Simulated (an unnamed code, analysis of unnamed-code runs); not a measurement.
## Migration in Al2HgS4 (Fd-3m): V_S hop (3.2 Å), charge +2

How high is the barrier when S changes place in Al2HgS4 (Fd-3m)? The case: V_S hop (3.2 Å), charge +2, in a cell of 56 host atoms with 1 S taken out.

Calculated with the unnamed code; plane-wave PAW DFT, PBEsol; nudged elastic band between two relaxed defect structures at fixed charge in a uniform background.

Most raw output is cut from this account.

### Step 1. Starting point

The cell holds 55 atoms: 16 Al, 8 Hg and 31 S. Its edges and angles: a = 10.268 Å, b = 10.268 Å, c = 10.268 Å, α = 90.0°, β = 90.0°, γ = 90.0°. It derives from Al2HgS4 (space group Fd-3m). Nearest the centre at fractional (0.640, 0.750, 0.250): S48 at 1.60 Å, Al4 at 1.82 Å, Al16 at 1.82 Å, S55 at 2.77 Å, S44 at 2.77 Å, Al12 at 3.02 Å, Al8 at 3.02 Å, S38 at 3.27 Å. The cell carries charge +2.

The cell's shortest repeat is 10.3 Å.

### Step 2. Relaxation of the start point, charge +2

A barrier is counted from a minimum, so both ends are relaxed first. Small random displacements break the symmetry of the ideal sites, so that the defect can distort if it gains by it. The charge of +2 is set by the electron count, and a uniform background keeps the cell neutral.

File qp2.start/input.yaml:

```yaml
crystal:
  lattice:
    - [10.26848265, 0.0, 0.0]
    - [0.0, 10.26848265, 0.0]
    - [0.0, 0.0, 10.26848265]
  atoms:
    - { symbol: Al, position: [0.125, 0.375, 0.375] }
    - { symbol: Al, position: [0.125, 0.875, 0.875] }
    - { symbol: Al, position: [0.625, 0.375, 0.875] }
    - { symbol: Al, position: [0.625, 0.875, 0.375] }
    - { symbol: Al, position: [0.375, 0.125, 0.375] }
    - { symbol: Al, position: [0.375, 0.625, 0.875] }
    - { symbol: Al, position: [0.875, 0.125, 0.875] }
    - { symbol: Al, position: [0.875, 0.625, 0.375] }
[... 43 atom lines left out ...]
    - { symbol: S, position: [0.36027726, 0.36027726, 0.36027726] }
    - { symbol: S, position: [0.36027726, 0.86027726, 0.86027726] }
    - { symbol: S, position: [0.86027726, 0.36027726, 0.86027726] }
    - { symbol: S, position: [0.86027726, 0.86027726, 0.36027726] }
total_charge: 2
basis:
  ecutwfc: 420
  xc_grid: 2
hamiltonian:
  xc: pbesol
kpoints:
  mp_grid: { grid: [1, 1, 1] }
scf:
  occupations: { method: fixed }
  max_iter: 80
output:
  forces: true
relax:
  f_tol: 0.02
  max_steps: 70
  random_displacement: { amplitude: 0.03, seed: 3227 }
```

The run is started by

```bash
dft run input.yaml --threads 4 --pin off --max-ram 7536MiB --backend cpu --events-out ev --progress --plain --runs-dir out
```

The job ended after 18 s (4 threads of Intel Xeon 6975P-C (Granite Rapids), shared host; peak memory 1.2 GiB; 60 s of CPU time).

Step by step:

| step | energy less that of the first step (eV) | largest force component (eV/Å) |
| --- | --- | --- |
| 1 | 0.0000 | 2.1961 |
| 2 | -1.3325 | 0.8093 |
| 3 | -1.7128 | 0.2570 |
| 4 | -1.8221 | 0.1142 |
| 5 | -1.8404 | 0.0427 |
| 6 | -1.8437 | 0.0209 |
| 7 | -1.8445 | 0.0096 |

The atoms that moved most (Å, from the sites as typed, ahead of the random displacement, the mean shift of all atoms taken out):

| atom | dx | dy | dz | length |
| --- | --- | --- | --- | --- |
| Hg24 | -0.356 | -0.356 | 0.356 | 0.616 |
| Al4 | -0.010 | 0.336 | 0.010 | 0.337 |
| Al16 | -0.010 | -0.010 | -0.336 | 0.337 |
| Al8 | 0.336 | -0.010 | 0.010 | 0.337 |
| S35 | 0.012 | 0.191 | -0.012 | 0.192 |
| S36 | 0.012 | 0.012 | -0.191 | 0.192 |
| S34 | 0.191 | 0.012 | -0.012 | 0.192 |
| Hg19 | 0.093 | 0.089 | -0.093 | 0.159 |

Neighbours of S48 at the end:

| atom | distance (Å) |
| --- | --- |
| Al16 | 2.405 |
| Al4 | 2.405 |
| Al12 | 2.454 |
| Hg23 | 2.530 |
| S55 | 3.167 |
| S44 | 3.167 |
| S26 | 3.521 |
| S38 | 3.521 |

Read from the output:

```
free energy                                                                                       : -145229.3900 eV
largest move from the ideal geometry of this structure, a common shift of the far atoms taken out : 0.6197 Å
```

The relaxation gained 1.845 eV and ended with a largest force component of 0.0096 eV/Å.

### Step 3. Relaxation of the end point, charge +2

The end point is relaxed in the same cell and settings, so that the two energies compare.

File qp2.end/input.yaml:

```yaml
crystal:
  lattice:
    - [10.26848265, 0.0, 0.0]
    - [0.0, 10.26848265, 0.0]
    - [0.0, 0.0, 10.26848265]
  atoms:
    - { symbol: Al, position: [0.125, 0.375, 0.375] }
    - { symbol: Al, position: [0.125, 0.875, 0.875] }
[... 1 atom line left out ...]
    - { symbol: Al, position: [0.625, 0.875, 0.375] }
[... 3 atom lines left out ...]
    - { symbol: Al, position: [0.875, 0.625, 0.375] }
[... 3 atom lines left out ...]
    - { symbol: Al, position: [0.875, 0.875, 0.125] }
[... 3 atom lines left out ...]
    - { symbol: Al, position: [0.625, 0.625, 0.125] }
[... 6 atom lines left out ...]
    - { symbol: Hg, position: [0.5, 0.0, 0.0] }
    - { symbol: Hg, position: [0.5, 0.5, 0.5] }
[... 1 atom line left out ...]
    - { symbol: S, position: [0.38972274, 0.61027726, 0.11027726] }
[... 8 atom lines left out ...]
    - { symbol: S, position: [0.61027726, 0.11027726, 0.38972274] }
[... 2 atom lines left out ...]
    - { symbol: S, position: [0.38972274, 0.88972274, 0.38972274] }
[... 5 atom lines left out ...]
    - { symbol: S, position: [0.86027726, 0.63972274, 0.13972274] }
[... 3 atom lines left out ...]
    - { symbol: S, position: [0.640159, 0.640159, 0.359841] }
[... 6 atom lines left out ...]
    - { symbol: S, position: [0.86027726, 0.86027726, 0.36027726] }
total_charge: 2
basis:
  ecutwfc: 420
  xc_grid: 2
hamiltonian:
  xc: pbesol
kpoints:
  mp_grid: { grid: [1, 1, 1] }
scf:
  occupations: { method: fixed }
  max_iter: 80
output:
  forces: true
relax:
  f_tol: 0.02
  max_steps: 70
  random_displacement: { amplitude: 0.03, seed: 3227 }
```

It took 14 s on 4 threads; peak memory 1.1 GiB.

The steps of the relaxation:

| step | energy less that of the first step (eV) | largest force component (eV/Å) |
| --- | --- | --- |
| 1 | 0.0000 | 2.1950 |
| 2 | -1.3731 | 0.8780 |
| 3 | -1.7587 | 0.2827 |
| 4 | -1.8728 | 0.1119 |
| 5 | -1.8943 | 0.0457 |
| 6 | -1.8980 | 0.0174 |

The atoms that moved most (Å, from the sites as typed, ahead of the random displacement, the mean shift of all atoms taken out):

| atom | dx | dy | dz | length |
| --- | --- | --- | --- | --- |
| Hg23 | -0.355 | 0.356 | -0.357 | 0.616 |
| Al12 | 0.336 | 0.013 | -0.012 | 0.337 |
| Al16 | -0.012 | -0.336 | -0.012 | 0.337 |
| Al4 | -0.012 | 0.013 | 0.336 | 0.336 |
| S30 | 0.191 | -0.012 | 0.012 | 0.192 |
| S31 | 0.011 | -0.191 | 0.012 | 0.192 |
| S32 | 0.012 | -0.012 | 0.191 | 0.192 |
| Hg18 | 0.088 | -0.094 | 0.094 | 0.160 |

Neighbours of S48 at the end:

| atom | distance (Å) |
| --- | --- |
| Al16 | 2.404 |
| Al4 | 2.405 |
| Al8 | 2.454 |
| Hg24 | 2.530 |
| S44 | 3.167 |
| S55 | 3.167 |
| S38 | 3.520 |
| S26 | 3.520 |

This step gave:

```
free energy                                                                                       : -145229.3897 eV
largest move from the ideal geometry of this structure, a common shift of the far atoms taken out : 0.6210 Å
```

The relaxation gained 1.898 eV and ended with a largest force component of 0.017 eV/Å. The end lies within 1 meV of the start.

### Step 4. Nudged elastic band, charge +2

5 movable images are laid between the ends on straight lines. Each image feels the true force across the path and a spring force along it. The highest image is set to climb to the top of the path.

This step: plane-wave PAW DFT, PBEsol; nudged elastic band between two relaxed defect structures at fixed charge in a uniform background.

File qp2.neb/input.yaml:

```yaml
crystal:
  lattice:
    - [10.26848265, 0.0, 0.0]
    - [0.0, 10.26848265, 0.0]
    - [0.0, 0.0, 10.26848265]
  atoms:
    - { symbol: Al, position: [0.12587536, 0.37291118, 0.3741277] }
    - { symbol: Al, position: [0.12354054, 0.87423307, 0.87636835] }
    - { symbol: Al, position: [0.62578447, 0.37291515, 0.87403366] }
    - { symbol: Al, position: [0.62400182, 0.90801335, 0.37593676] }
    - { symbol: Al, position: [0.37263665, 0.12615607, 0.37411676] }
    - { symbol: Al, position: [0.37264072, 0.62606964, 0.87403539] }
    - { symbol: Al, position: [0.87395785, 0.12380879, 0.87636317] }
    - { symbol: Al, position: [0.90772413, 0.62428149, 0.37590795] }
    - { symbol: Al, position: [0.37293672, 0.37321387, 0.11763594] }
    - { symbol: Al, position: [0.37293215, 0.88254381, 0.6269818] }
    - { symbol: Al, position: [0.88226335, 0.37321494, 0.62697556] }
    - { symbol: Al, position: [0.87039823, 0.87066803, 0.12952169] }
    - { symbol: Al, position: [0.12354241, 0.1238166, 0.12595085] }
    - { symbol: Al, position: [0.1258901, 0.62605917, 0.62728109] }
    - { symbol: Al, position: [0.625786, 0.12616508, 0.62727165] }
    - { symbol: Al, position: [0.62402267, 0.62426669, 0.09217903] }
    - { symbol: Hg, position: [0.24624872, 0.2465129, 0.7536849] }
    - { symbol: Hg, position: [0.2586092, 0.75926705, 0.24090828] }
    - { symbol: Hg, position: [0.75902224, 0.25889652, 0.24089124] }
    - { symbol: Hg, position: [0.75900647, 0.75926208, 0.74129842] }
    - { symbol: Hg, position: [-0.00215579, -0.00187945, 0.49952953] }
    - { symbol: Hg, position: [-0.00214151, 0.50064276, 0.00205138] }
    - { symbol: Hg, position: [0.50039461, -0.00187923, 0.0020753] }
    - { symbol: Hg, position: [0.46533253, 0.46560645, 0.53456977] }
    - { symbol: S, position: [0.39010908, 0.11454861, 0.60980761] }
    - { symbol: S, position: [0.39293942, 0.60972032, 0.10871681] }
    - { symbol: S, position: [0.8875927, 0.10592671, 0.11231136] }
    - { symbol: S, position: [0.89120036, 0.60970881, 0.60698842] }
    - { symbol: S, position: [0.11426724, 0.39037296, 0.6098114] }
    - { symbol: S, position: [0.10565658, 0.88786938, 0.11232038] }
    - { symbol: S, position: [0.6094424, 0.39319708, 0.10872247] }
    - { symbol: S, position: [0.60943575, 0.89146947, 0.60700241] }
    - { symbol: S, position: [0.10860103, 0.10887622, 0.89130153] }
    - { symbol: S, position: [0.12887613, 0.61167195, 0.38851421] }
    - { symbol: S, position: [0.61140444, 0.12916259, 0.38851112] }
    - { symbol: S, position: [0.6114058, 0.61167279, 0.87102576] }
    - { symbol: S, position: [0.3901124, 0.39037999, 0.88564378] }
    - { symbol: S, position: [0.39292512, 0.89146994, 0.39047615] }
    - { symbol: S, position: [0.89118647, 0.39320073, 0.39047622] }
    - { symbol: S, position: [0.88758787, 0.88786133, 0.894255] }
    - { symbol: S, position: [0.35948041, 0.13886851, 0.13925808] }
    - { symbol: S, position: [0.35920134, 0.64442462, 0.64071064] }
    - { symbol: S, position: [0.86065267, 0.13887118, 0.64042783] }
    - { symbol: S, position: [0.85103354, 0.63322722, 0.14888845] }
    - { symbol: S, position: [0.13859772, 0.35975411, 0.13925783] }
    - { symbol: S, position: [0.13859729, 0.86093414, 0.64043214] }
    - { symbol: S, position: [0.644144, 0.35948233, 0.64070896] }
    - { symbol: S, position: [0.63295191, 0.85127959, 0.14891225] }
    - { symbol: S, position: [0.13710074, 0.13737611, 0.36111088] }
    - { symbol: S, position: [0.13710751, 0.63907731, 0.86281253] }
    - { symbol: S, position: [0.63880569, 0.13737358, 0.86281095] }
    - { symbol: S, position: [0.35919544, 0.35948275, 0.35576104] }
    - { symbol: S, position: [0.35948013, 0.86093755, 0.86132235] }
    - { symbol: S, position: [0.86065248, 0.35975024, 0.86131296] }
    - { symbol: S, position: [0.85101561, 0.85129499, 0.36695908] }
total_charge: 2
basis:
  ecutwfc: 420
  xc_grid: 2
hamiltonian:
  xc: pbesol
kpoints:
  mp_grid: { grid: [1, 1, 1] }
scf:
  occupations: { method: fixed }
  max_iter: 80
output:
  forces: true
neb:
  images: 5
  f_tol: 0.05
  climbing: true
  initial_path: linear
  max_iterations: 45
  order_check: false
  final_atoms:
    - { symbol: Al, position: [0.12337495, 0.3765506, 0.37421111] }
    - { symbol: Al, position: [0.12586332, 0.8740497, 0.8728844] }
[... 1 atom line left out ...]
    - { symbol: Al, position: [0.62373195, 0.87625376, 0.40788486] }
[... 3 atom lines left out ...]
    - { symbol: Al, position: [0.86995228, 0.62997198, 0.37024822] }
[... 3 atom lines left out ...]
    - { symbol: Al, position: [0.90765851, 0.87627909, 0.12399989] }
[... 3 atom lines left out ...]
    - { symbol: Al, position: [0.6237114, 0.59228663, 0.12397625] }
[... 1 atom line left out ...]
    - { symbol: Hg, position: [0.25850622, 0.74082603, 0.25934737] }
[... 4 atom lines left out ...]
    - { symbol: Hg, position: [0.4653031, 0.03466555, -0.03457561] }
[... 2 atom lines left out ...]
    - { symbol: S, position: [0.39256227, 0.60863162, 0.10953427] }
[... 4 atom lines left out ...]
    - { symbol: S, position: [0.61130086, 0.37110095, 0.11160413] }
[... 6 atom lines left out ...]
    - { symbol: S, position: [0.39259763, 0.89065296, 0.39154222] }
[... 5 atom lines left out ...]
    - { symbol: S, position: [0.85063939, 0.64926475, 0.13280364] }
[... 3 atom lines left out ...]
    - { symbol: S, position: [0.63257481, 0.64925108, 0.35091773] }
[... 6 atom lines left out ...]
    - { symbol: S, position: [0.85068777, 0.86736213, 0.35096337] }
```

It took 3.3 min on 4 threads; peak memory 3.7 GiB.

The path, image by image:

| image | path (Å) | energy (eV) | S48: x, y, z (Å) |
| --- | --- | --- | --- |
| 0 | 0.000 | 0.0000 | 6.499, 8.741, 1.529 |
| 1 | 0.677 | 0.3875 | 6.240, 8.510, 1.760 |
| 2 | 1.354 | 1.0217 | 5.993, 8.151, 2.119 |
| 3 | 2.026 | 1.2977 | 5.880, 7.703, 2.568 |
| 4 | 2.696 | 1.0232 | 5.992, 7.255, 3.015 |
| 5 | 3.371 | 0.3913 | 6.238, 6.897, 3.374 |
| 6 | 4.046 | 0.0003 | 6.496, 6.667, 3.603 |

This step gave:

```yaml
free_energy: -145228.0923 eV
barrier_forward: 1.298 eV
barrier_backward: 1.297 eV
end_less_start: 2.68e-4 eV
hop_length: 2.934 Å
```

Track of the atom that was set to move:

| image | x (Å) | y (Å) | z (Å) | nearest neighbour | distance (Å) |
| --- | --- | --- | --- | --- | --- |
| 0 | 6.499 | 8.741 | 1.529 | Al | 2.405 |
| 1 | 6.24 | 8.51 | 1.76 | Al | 2.32 |
| 2 | 5.993 | 8.151 | 2.119 | Al | 2.229 |
| 3 | 5.88 | 7.703 | 2.568 | Al | 2.202 |
| 4 | 5.992 | 7.255 | 3.015 | Al | 2.228 |
| 5 | 6.238 | 6.897 | 3.374 | Al | 2.32 |
| 6 | 6.496 | 6.667 | 3.603 | Al | 2.404 |

The band met its tolerance of 0.05 eV/Å after 12 iterations, with image 3 on top (the start counts as 0). S48, which moves farthest between the ends, has 3 Al at 2.40 to 2.45 Å and 1 Hg at 2.53 Å nearest at the start and 2 Al at 2.20 Å at the top.

### Step 5. Saddle search from image 3

A minimum-mode search from an image of the band needs no end points, and checks the top by another method.

This step: plane-wave PAW DFT, PBEsol; minimum-mode saddle search in a defect supercell, started from an image of the band.

File qp2.saddle/input.yaml:

```yaml
crystal:
  lattice:
    - [10.26848265, 0.0, 0.0]
    - [0.0, 10.26848265, 0.0]
    - [0.0, 0.0, 10.26848265]
  atoms:
    - { symbol: Al, position: [0.12502084, 0.37723031, 0.37123168] }
    - { symbol: Al, position: [0.12501938, 0.87132583, 0.87713345] }
    - { symbol: Al, position: [0.63070162, 0.37245255, 0.87235513] }
    - { symbol: Al, position: [0.62125162, 0.8977835, 0.39769077] }
    - { symbol: Al, position: [0.37029406, 0.1326049, 0.38617066] }
    - { symbol: Al, position: [0.37029375, 0.61401664, 0.86758257] }
    - { symbol: Al, position: [0.88162603, 0.12452432, 0.87566236] }
    - { symbol: Al, position: [0.90302729, 0.63050712, 0.36968169] }
[... 43 atom lines left out ...]
    - { symbol: S, position: [0.35998056, 0.36319444, 0.35491335] }
    - { symbol: S, position: [0.35998133, 0.85500933, 0.86309601] }
    - { symbol: S, position: [0.86416523, 0.36037316, 0.86027617] }
    - { symbol: S, position: [0.8531046, 0.86017468, 0.36007529] }
total_charge: 2
basis:
  ecutwfc: 420
  xc_grid: 2
hamiltonian:
  xc: pbesol
kpoints:
  mp_grid: { grid: [1, 1, 1] }
scf:
  occupations: { method: fixed }
  max_iter: 80
output:
  forces: true
saddle:
  mode_guess:
    - [-0.004, 0.0043, 0.0022]
    - [0.0037, -0.0022, -0.0043]
[... 1 atom line left out ...]
    - [-0.0002, -0.043, 0.0431]
[... 3 atom lines left out ...]
    - [-0.0826, 0.0074, -0.0074]
[... 3 atom lines left out ...]
    - [0.0826, 0.0075, -0.0074]
[... 3 atom lines left out ...]
    - [-0.0002, -0.0431, 0.043]
[... 1 atom line left out ...]
    - [0.0001, -0.0506, 0.0506]
[... 7 atom lines left out ...]
    - [-0.0003, 0.0263, -0.0265]
[... 4 atom lines left out ...]
    - [0.0006, -0.0321, -0.0087]
[... 4 atom lines left out ...]
    - [-0.0009, 0.0087, 0.032]
[... 1 atom line left out ...]
    - [-0.0003, 0.0265, -0.0263]
[... 5 atom lines left out ...]
    - [-0.0002, 0.0235, -0.0235]
[... 3 atom lines left out ...]
    - [-0.0008, -0.6815, 0.6815]
[... 6 atom lines left out ...]
    - [-0.0002, 0.0235, -0.0235]
  f_tol: 0.03
  max_steps: 40
  order_check: false
```

Elapsed: 1.7 min, on 4 threads; peak memory 1.2 GiB.

Read from the output:

```
free energy     : -145228.0928 eV
barrier forward : 1.297 eV
barrier of band : 1.298 eV
```

This gives 1.297 eV against the band's 1.298 eV: both methods end at the same energy.

### Step 6. Results

| Item | Value |
| --- | --- |
| barrier forward | 1.30 eV |
| barrier backward | 1.30 eV |
| end less start | 0.00 eV |
| hop length | 2.93 Å |
| band iterations, as the log counts them | 12 |
| saddle search from image 3 | 1.30 eV |

The top of the band lies 1.30 eV above the start and 1.30 eV above the end, which are alike in energy and neighbours. With an assumed prefactor of 1e13 per second it gives one hop a second along this one path at about 500 K; whether such hops link up through the crystal wasn't checked. At the top S48 stands 2.20 Å from its nearest Al, 0.20 Å closer than at the start. No image-charge correction is applied; it largely cancels along a path if the charge stays localised alike. Limits: sampling at the zone centre alone can move energies of charged and open-shell states by tenths of an eV or more in cells of this size; spin–orbit coupling, which can matter with heavy atoms, is left out.

[Logs are printed without paths, hosts, clocks, repeated set-up lines and the standing remarks that a program may print on its own settings, such as how far it seeks lower states.]

[Hosts, paths, dates, database ids (printed as entryN), source tags and the programs' standing remarks are cut or masked in the printed files.]
